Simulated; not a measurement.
# BP (F-43m) under biaxial strain in the (111) plane

Wanted: the shifts of the zone-centre modes of BP (F-43m) with strain.

Program: an electronic-structure code. Level of theory: DFT PBE, scalar-relativistic, plane waves, PAW; PAW set soft_1. Results are calculated unless marked as measured.

### 1. The structure

It takes space group F-43m (No. 216, cubic). The conventional cell has a = 4.538 Å, b = 4.538 Å, c = 4.538 Å, α = 90.00°, β = 90.00°, γ = 90.00°. B has 4 P at 1.97 Å nearest. P has 4 B at 1.97 Å nearest. Farther neighbours are not listed.

Structure file:

```cif
data_structure
_symmetry_space_group_name_H-M 'P 1'
_symmetry_Int_Tables_number 1
_cell_length_a 3.2089
_cell_length_b 3.2089
_cell_length_c 3.2089
_cell_angle_alpha 60.000
_cell_angle_beta 60.000
_cell_angle_gamma 60.000
_cell_volume 23.36
loop_
_atom_site_label
_atom_site_type_symbol
_atom_site_fract_x
_atom_site_fract_y
_atom_site_fract_z
_atom_site_occupancy
B1 B 0.00000 0.00000 0.00000 1
P2 P 0.75000 0.75000 0.75000 1
```

### 2. Bringing the structure to rest

The cell and atoms are relaxed, since residual forces and stress would shift the frequencies.

File input.yaml:

```yaml
crystal:
  lattice:
    - [0.0, 2.269, 2.269]
    - [2.269, 0.0, 2.269]
    - [2.269, 2.269, 0.0]
  atoms:
    - { symbol: B, position: [0.0, 0.0, 0.0] }
    - { symbol: P, position: [0.75, 0.75, 0.75] }
kpoints:
  mp_grid: { grid: [10, 10, 10] }
hamiltonian:
  xc: pbe
  pseudopotentials: { kind: paw, paw: { folder: soft_1 } }
scf:
  occupations: { method: gaussian, width: 0.02 }
output:
  forces: true
  stress: true
  eigenvalues: true
relax:
  adjacent_minimum: "off"
  f_tol: 0.005
  max_steps: 80
  cell: { stress_tol: 0.05 }
```

Run with:

```console
$ dft run input.yaml --threads 4 --pin off --max-ram 10240MiB --backend cpu --events-out ev --progress --plain --runs-dir out
```

Numbers of over 12 decimals in the logs are rounded to 6 here.

Log:

```text
Engine: dft, aarch64-unknown-linux-gnu
Pseudopotentials: kind: paw
Pseudopotential: B, paw, valence charge 3, recommended cutoff 420 eV (normal), soft_1/B.paw
Pseudopotential: P, paw, valence charge 5, recommended cutoff 420 eV (normal), soft_1/P.paw
Functional definition: PBE
  parameter kappa = 0.804
  parameter beta = 0.066725
  exchange = pbe_x(kappa = kappa, mu = beta*pi^2/3)
  correlation = pbe_c(beta = beta)
Crystal: 2 atoms, lattice volume = 23.363 Å³
Basis set: ecut = 420 eV, 459 PW (Γ), exchange–correlation on 48×48×48 points (8 copies of the dense FFT grid, shifted against one another)
Bands: 8, of which v1, the nominal top of the filled ones, is band 4 counted from 1 (3 counted from 0)
Symmetry: 24 space group operations
Space group: F-43m (ITA 216), of the structure as read, at distance tolerance 2.9e-5 Å
k-points: 47 of 1000 (time reversal used)
Non-local potential: B, projectors of the file, l = 0: 2, l = 1: 2, l = 2: 1
Non-local potential: P, projectors of the file, l = 0: 2, l = 1: 2, l = 2: 1
PAW form: soft (Blöchl's): semilocal exchange-correlation on the pseudo side does not see the compensation charge
PAW one-centre angular grid: B, 110 points (default); XC on 64 Gauss nodes
PAW one-centre angular grid: P, 110 points (default); XC on 64 Gauss nodes
Initial density: superposition of atomic densities (chi_scale 0.1, normalization cell, long waves kept (reshape's long-wave potential 0.00 eV rms))
Initial wavefunctions: pseudopotential atomic-orbital guess
Functional: x = pbe(κ = 0.804, μ = 0.219515), c = pbe(β = 0.066725)
SCF iter   1: F=—  HF=-913.156533 eV  |F-HF|=—  |Δ(HF+E_count)|=         —  Δρ=9.14e-2  dr2=2.19e0  ethr=3.10e-3  ⟨swp⟩=6.3  Hψ=3554  notcnv=0
preconditioner: auto → none  [insulator: Δε(μ)=1.935 eV  Ē_g=12.929 eV  σ=0.020 eV  W_gap=1.00  n_scr=0 (ndim 8)  ℏωp=21.7 eV  f_vac=0.000  D(μ)=0.00/eV (n_scr^D=0)  ε∞_Penn≈3.8]
SCF iter   2: F=—  HF=-912.488721 eV  |F-HF|=—  |Δ(HF+E_count)|=   6.68e-1  Δρ=3.03e-2  dr2=1.62e-1  ethr=3.10e-3  ⟨swp⟩=3.0  Hψ=1172  notcnv=0
SCF iter   3: F=—  HF=-912.450750 eV  |F-HF|=—  |Δ(HF+E_count)|=   3.80e-2  Δρ=1.22e-2  dr2=2.22e-2  ethr=2.02e-3  ⟨swp⟩=3.0  Hψ=738  notcnv=0
SCF iter   4: F=—  HF=-912.447429 eV  |F-HF|=—  |Δ(HF+E_count)|=   3.32e-3  Δρ=1.42e-3  dr2=2.27e-4  ethr=2.77e-4  ⟨swp⟩=2.6  Hψ=669  notcnv=0
SCF iter   5: F=—  HF=-912.447502 eV  |F-HF|=—  |Δ(HF+E_count)|=   7.28e-5  Δρ=1.19e-4  dr2=1.85e-6  ethr=2.84e-6  ⟨swp⟩=2.5  Hψ=625  notcnv=0
SCF iter   6: F=—  HF=-912.447502 eV  |F-HF|=—  |Δ(HF+E_count)|=   5.49e-8  Δρ=1.17e-5  dr2=3.90e-8  ethr=1.25e-9  ⟨swp⟩=7.4  Hψ=2306  notcnv=0
SCF iter   7: F=-912.447502 eV  HF=-912.447502 eV  |F-HF|=8.41e-11  |Δ(HF+E_count)|=   6.22e-9  Δρ=1.17e-6  dr2=2.84e-10  ethr=4.88e-10  ⟨swp⟩=2.5  Hψ=1342  notcnv=0
SCF 1 converged in 7 iterations: F = -912.447502 eV  dr2 = 2.84e-10
  greatest PAW one-centre occupation: 0.766 electrons in one spin orbital (limit 2), on the P atom at site 1 (counted from 0), in its partial waves of l = 0
relax step   1: F+E_penalty+E_count = -912.44750164 eV  Δ(F+E_penalty+E_count) = +0.000e0 eV  max|allowed force component| = 3.146e-16 eV/Å  Δτ_max = 0.0000 Å  P = +1.117 GPa  Ω = 23.363 Å³  (7 SCF iters, dr2 threshold 1.00e-7 eV, accepted)
Crystal: 2 atoms, lattice volume = 23.451 Å³
Initial density: handed on by an earlier stage of this run
Initial wavefunctions: those handed on with the density
iter 1 solved again at ethr=1.72e-6 eV; its pass at ethr=3.10e-3 eV (dr2=1.38e-4 eV) is discarded
SCF iter   1: F=—  HF=-912.447947 eV  |F-HF|=—  |Δ(HF+E_count)|=         —  Δρ=6.58e-4  dr2=1.38e-4  ethr=1.72e-6  ⟨swp⟩=1.6  Hψ=3528  notcnv=0
preconditioner: auto → none  [insulator: Δε(μ)=1.244 eV  Ē_g=12.771 eV  σ=0.020 eV  W_gap=1.00  n_scr=0 (ndim 8)  ℏωp=21.7 eV  f_vac=0.000  D(μ)=0.00/eV (n_scr^D=0)  ε∞_Penn≈3.9]
SCF iter   2: F=—  HF=-912.447904 eV  |F-HF|=—  |Δ(HF+E_count)|=   4.35e-5  Δρ=1.55e-4  dr2=6.78e-6  ethr=1.72e-6  ⟨swp⟩=2.2  Hψ=547  notcnv=0
SCF iter   3: F=—  HF=-912.447902 eV  |F-HF|=—  |Δ(HF+E_count)|=   1.70e-6  Δρ=5.45e-5  dr2=8.24e-7  ethr=8.48e-8  ⟨swp⟩=2.0  Hψ=565  notcnv=0
SCF iter   4: F=-912.447902 eV  HF=-912.447902 eV  |F-HF|=1.05e-8  |Δ(HF+E_count)|=   6.10e-8  Δρ=8.84e-6  dr2=1.04e-8  ethr=2.50e-9  ⟨swp⟩=6.7  Hψ=2066  notcnv=0
SCF 2 converged in 4 iterations: F = -912.447902 eV  dr2 = 1.04e-8
  greatest PAW one-centre occupation: 0.765 electrons in one spin orbital (limit 2), on the P atom at site 1 (counted from 0), in its partial waves of l = 0
relax step   2: F+E_penalty+E_count = -912.44790214 eV  Δ(F+E_penalty+E_count) = -4.005e-4 eV  max|allowed force component| = 1.064e-16 eV/Å  Δτ_max = 0.0000 Å  P = +0.497 GPa  Ω = 23.451 Å³  energy of the carried Pulay correction = -3.994e-5 eV  (4 SCF iters, dr2 threshold 2.00e-7 eV, accepted)
Crystal: 2 atoms, lattice volume = 23.521 Å³
iter 1 solved again at ethr=1.11e-6 eV; its pass at ethr=3.10e-3 eV (dr2=8.85e-5 eV) is discarded
SCF iter   1: F=—  HF=-912.448010 eV  |F-HF|=—  |Δ(HF+E_count)|=         —  Δρ=5.27e-4  dr2=8.88e-5  ethr=1.11e-6  ⟨swp⟩=1.6  Hψ=3501  notcnv=0
preconditioner: auto → none  [insulator: Δε(μ)=1.249 eV  Ē_g=12.749 eV  σ=0.020 eV  W_gap=1.00  n_scr=0 (ndim 8)  ℏωp=21.7 eV  f_vac=0.000  D(μ)=0.00/eV (n_scr^D=0)  ε∞_Penn≈3.9]
SCF iter   2: F=—  HF=-912.447982 eV  |F-HF|=—  |Δ(HF+E_count)|=   2.82e-5  Δρ=1.25e-4  dr2=4.48e-6  ethr=1.11e-6  ⟨swp⟩=2.2  Hψ=546  notcnv=0
SCF iter   3: F=—  HF=-912.447981 eV  |F-HF|=—  |Δ(HF+E_count)|=   1.03e-6  Δρ=4.48e-5  dr2=5.55e-7  ethr=5.60e-8  ⟨swp⟩=2.0  Hψ=565  notcnv=0
SCF iter   4: F=-912.447980 eV  HF=-912.447980 eV  |F-HF|=8.38e-9  |Δ(HF+E_count)|=   1.24e-8  Δρ=7.56e-6  dr2=7.69e-9  ethr=2.50e-9  ⟨swp⟩=6.2  Hψ=2008  notcnv=0
SCF 3 converged in 4 iterations: F = -912.447980 eV  dr2 = 7.69e-9
relax step   3: F+E_penalty+E_count = -912.44798050 eV  Δ(F+E_penalty+E_count) = -7.836e-5 eV  max|allowed force component| = 7.401e-17 eV/Å  Δτ_max = 0.0000 Å  P = +0.005 GPa  Ω = 23.521 Å³  energy of the carried Pulay correction = -7.203e-5 eV  (4 SCF iters, dr2 threshold 2.00e-7 eV, accepted)
Initial wavefunctions: pseudopotential atomic-orbital guess (no wavefunctions were taken with the density)
iter 1 solved again at ethr=2.32e-6 eV; its pass at ethr=3.10e-3 eV (dr2=1.85e-4 eV) is discarded
SCF iter   1: F=—  HF=-912.448052 eV  |F-HF|=—  |Δ(HF+E_count)|=         —  Δρ=1.32e-5  dr2=1.25e-8  ethr=2.32e-6  ⟨swp⟩=2.6  Hψ=4645  notcnv=0
eigensolver tolerance schedule: the retry pair's looser diagonalisation over-reported the residual by 14820.29 of it (diagonalisation noise at an unbounded share of the residual, at the tolerance the schedule requests for it); recorded, not acted on — ethr = c·dr2/N_el stays at c = 1.0e-1
preconditioner: auto → none  [insulator: Δε(μ)=1.252 eV  Ē_g=12.749 eV  σ=0.020 eV  W_gap=1.00  n_scr=0 (ndim 8)  ℏωp=21.7 eV  f_vac=0.000  D(μ)=0.00/eV (n_scr^D=0)  ε∞_Penn≈3.9]
SCF iter   2: F=—  HF=-912.448049 eV  |F-HF|=—  |Δ(HF+E_count)|=   2.26e-6  Δρ=6.91e-6  dr2=3.73e-9  ethr=1.56e-10  ⟨swp⟩=3.6  Hψ=746  notcnv=0
SCF iter   3: F=—  HF=-912.448049 eV  |F-HF|=—  |Δ(HF+E_count)|=   7.61e-9  Δρ=2.23e-6  dr2=9.55e-10  ethr=4.66e-11  ⟨swp⟩=2.1  Hψ=551  notcnv=0
SCF iter   4: F=—  HF=-912.448049 eV  |F-HF|=—  |Δ(HF+E_count)|=  3.01e-10  Δρ=3.29e-7  dr2=2.75e-11  ethr=1.19e-11  ⟨swp⟩=2.4  Hψ=579  notcnv=0
SCF iter   5: F=-912.448049 eV  HF=-912.448049 eV  |F-HF|=5.68e-13  |Δ(HF+E_count)|=  4.21e-12  Δρ=6.70e-8  dr2=3.15e-13  ethr=1.00e-12  ⟨swp⟩=6.7  Hψ=1926  notcnv=0
SCF 4 converged in 5 iterations: F = -912.448049 eV  dr2 = 3.15e-13
relax step   4: F+E_penalty+E_count = -912.44804938 eV  Δ(F+E_penalty+E_count) = -6.888e-5 eV  max|allowed force component| = 6.708e-17 eV/Å  Δτ_max = 0.0000 Å  P = +0.010 GPa  Ω = 23.521 Å³  stress off target by 1.00e-2 GPa  SCF on the basis re-selected at this cell (its energy is not comparable with the rows above)  (5 SCF iters)
basis re-selected at this cell: Δ(F+E_penalty+E_count) = -6.888e-5 eV, ΔP = +0.005 GPa vs the last step (what re-selecting the basis moved, of the pressure what is left beyond the Pulay correction that the steps carried, after the strain that the cell walked since its last selection, with what the two solves' SCF thresholds leave and, on support functions, any second-order correction that the steps lacked; it is no m [...]
SCF converged after 5 iterations
Free energy (F): -912.448049 eV
Harris-Foulkes:  -912.448049 eV  (|F-HF|=5.68e-13)
Internal energy: -912.448049 eV  (E = F + TS)
E sigma→0 (E₀):  -912.448049 eV
Fermi energy:    9.778109 eV
--- Per-component energies (eV) ---
  E_band       = 21.495963
  E_kinetic    = 120.319793
  E_local      = -62.056235  (includes V_loc(G=0)·N_el)
  E_nonlocal   = 39.860287
  E_hartree    = 17.239797
  E_xc         = -106.710858
  E_vxc        = -100.939551  (∫ρ·V_xc dr)
  E_paw        = -636.250262  (= ΣΔE_a)
  E_vpaw       = -10.167932  (= ΣTr[D̂ρ^β])
  E_aug_tail   = 0.000006  (compensation charges beyond the density's cutoff)
  E_ewald      = -284.850577
  E_smearing   = -0.000000  (= −TS)
  E_closure    = 0.000000  (closes the sum)
  Σ components = -912.448049   (vs F -912.448049, Δ=0.00e0)
--- Forces (eV/Å), atoms counted from 1 ---
  atom   1  B      0.00000000     0.00000000     0.00000000
  atom   2  P      0.00000000     0.00000000    -0.00000000
  max |Σ_I F_I| component: 1.62e-16 eV/Å
--- Stress (GPa, compression-positive) ---
        0.010050       0.000000       0.000000
        0.000000       0.010050       0.000000
        0.000000       0.000000       0.010050
  P = ⅓ Tr σ = 0.0100 GPa (0.100 kbar)
--- Band table (eV; the first three rows and the last of 47) ---
  k-point 0: bands = ["-6.2442", "9.1520", "9.1520", "9.1520", "12.5464", "12.5464", "12.5464", "16.4194"]
  k-point 1: bands = ["-6.0651", "7.8569", "8.8597", "8.8597", "12.9505", "12.9505", "12.9725", "16.9478"]
  k-point 2: bands = ["-5.5347", "5.5265", "8.3041", "8.3041", "13.1548", "13.6649", "13.6649", "18.1401"]
  k-point 46: bands = ["-1.1861", "1.0575", "3.6631", "3.8334", "13.7537", "14.5434", "17.3400", "17.7830"]
--- Relaxed structure (3 steps of the walk, 3 accepted, 1 SCFs on fresh bases) ---
  F+E_penalty+E_count = -912.44804938 eV   max|allowed force component| = 6.708e-17 eV/Å   (the final SCF, on the basis selected at the relaxed cell)
  cell:  # Å, volume = 23.5213 Å³
    - [0, 2.274105, 2.274105]
    - [2.274105, 0, 2.274105]
    - [2.274105, 2.274105, 0]
  atoms:
    - { symbol: B, position: [0, 0, 0] }
    - { symbol: P, position: [0.750000, 0.750000, 0.750000] }
```

Run time: 1.5 s. Hardware: 4 threads of Arm Neoverse V2, shared host; peak memory 0.28 GiB.

The steps of the relaxation:

```
step  energy less that of the first step (eV)  largest force component (eV/Å)  pressure (GPa)  volume (Å³)
   1                                   0.0000                          0.0000            1.12        23.36
   2                                  -0.0004                          0.0000            0.50        23.45
   3                                  -0.0005                          0.0000            0.01        23.52
  4*                                  -0.0005                          0.0000            0.01        23.52
```

Relaxation steps marked * repeat the geometry before them on a plane-wave basis chosen anew for their cell, so energy and pressure can jump there.

The run keeps the 24 symmetry operations that it works with, so distortions that break them were not tested.

```csv
"conventional cell, symmetrised",before,after,change
a (Å),4.538,4.548,+0.2 %
b (Å),4.538,4.548,+0.2 %
c (Å),4.538,4.548,+0.2 %
volume (Å³/atom),11.68,11.76,+0.7 %
```

Final coordinates:

```xyz
2
Lattice="0.0000 2.2741 2.2741 2.2741 0.0000 2.2741 2.2741 2.2741 0.0000" Properties=species:S:1:pos:R:3 pbc="T T T"
B     0.0000    0.0000    0.0000
P     3.4112    3.4112    3.4112
```

This step gave:

- pressure: 0.01005 GPa
- gap on the k-mesh: 1.252 eV
- volume per atom: 11.76 Å³

In this step the volume went from 11.68 to 11.76 Å³/atom.

### 3. Tight relaxation

Phonons need small forces and stress, so the relaxation is finished with tight tolerances on 12×12×12 k points.

input.yaml, the sections that differ from step 2:

```yaml
crystal:
  lattice:
    - [0.0, 2.2741054671, 2.2741054671]
    - [2.2741054671, 0.0, 2.2741054671]
    - [2.2741054671, 2.2741054671, 0.0]
  atoms:
    - { symbol: B, position: [0.0, 0.0, 0.0] }
    - { symbol: P, position: [0.75, 0.75, 0.75] }
kpoints:
  mp_grid: { grid: [12, 12, 12] }
scf:
  occupations: { method: fixed }
relax:
  adjacent_minimum: "off"
  f_tol: 0.001
  max_steps: 60
  cell: { stress_tol: 0.01 }
# hamiltonian, output: as in step 2
```

Log:

```text
[...]
Crystal: 2 atoms, lattice volume = 23.521 Å³
Basis set: ecut = 420 eV, 459 PW (Γ), exchange–correlation on 48×48×48 points (8 copies of the dense FFT grid, shifted against one another)
Bands: 8, of which v1, the nominal top of the filled ones, is band 4 counted from 1 (3 counted from 0)
Symmetry: 24 space group operations
[...]
k-points: 72 of 1728 (time reversal used)
[...]
P = ⅓ Tr σ = 0.0079 GPa (0.079 kbar)
--- Band table (eV; the first three rows and the last of 72) ---
[...]
--- Relaxed structure (1 steps of the walk, 1 accepted, 1 SCFs on fresh bases) ---
[...]
cell:  # Å, volume = 23.5213 Å³
    - [0.0, 2.2741054671, 2.2741054671]
    - [2.2741054671, 0.0, 2.2741054671]
    - [2.2741054671, 2.2741054671, 0.0]
  atoms:
    - { symbol: B, position: [0.0, 0.0, 0.0] }
    - { symbol: P, position: [0.75, 0.75, 0.75] }
[key lines of the parts left out:]
SCF converged after 5 iterations
Free energy (F): -912.448315 eV
Fermi energy:    9.151896 eV
```

Wall time 1.2 s (4 threads); peak memory 0.28 GiB.

Little changed from the start: no atom moved by 0.005 Å and no cell edge by 0.1 %.

Numbers from this step:

```
pressure          : 0.007948 GPa
gap on the k-mesh : 1.249 eV
```

The forces vanish by symmetry and the pressure is 0.008 GPa, within the tolerances set. The cell now holds 11.76 Å³/atom.

[end of part 1 of 3]

[Logs are printed without paths, hosts, clocks, repeated set-up lines and the standing remarks that a program may print on its own settings, such as how far it seeks lower states.]

[Hosts, paths, dates, database ids (printed as entryN), source tags and the programs' standing remarks are cut or masked in the printed files.]
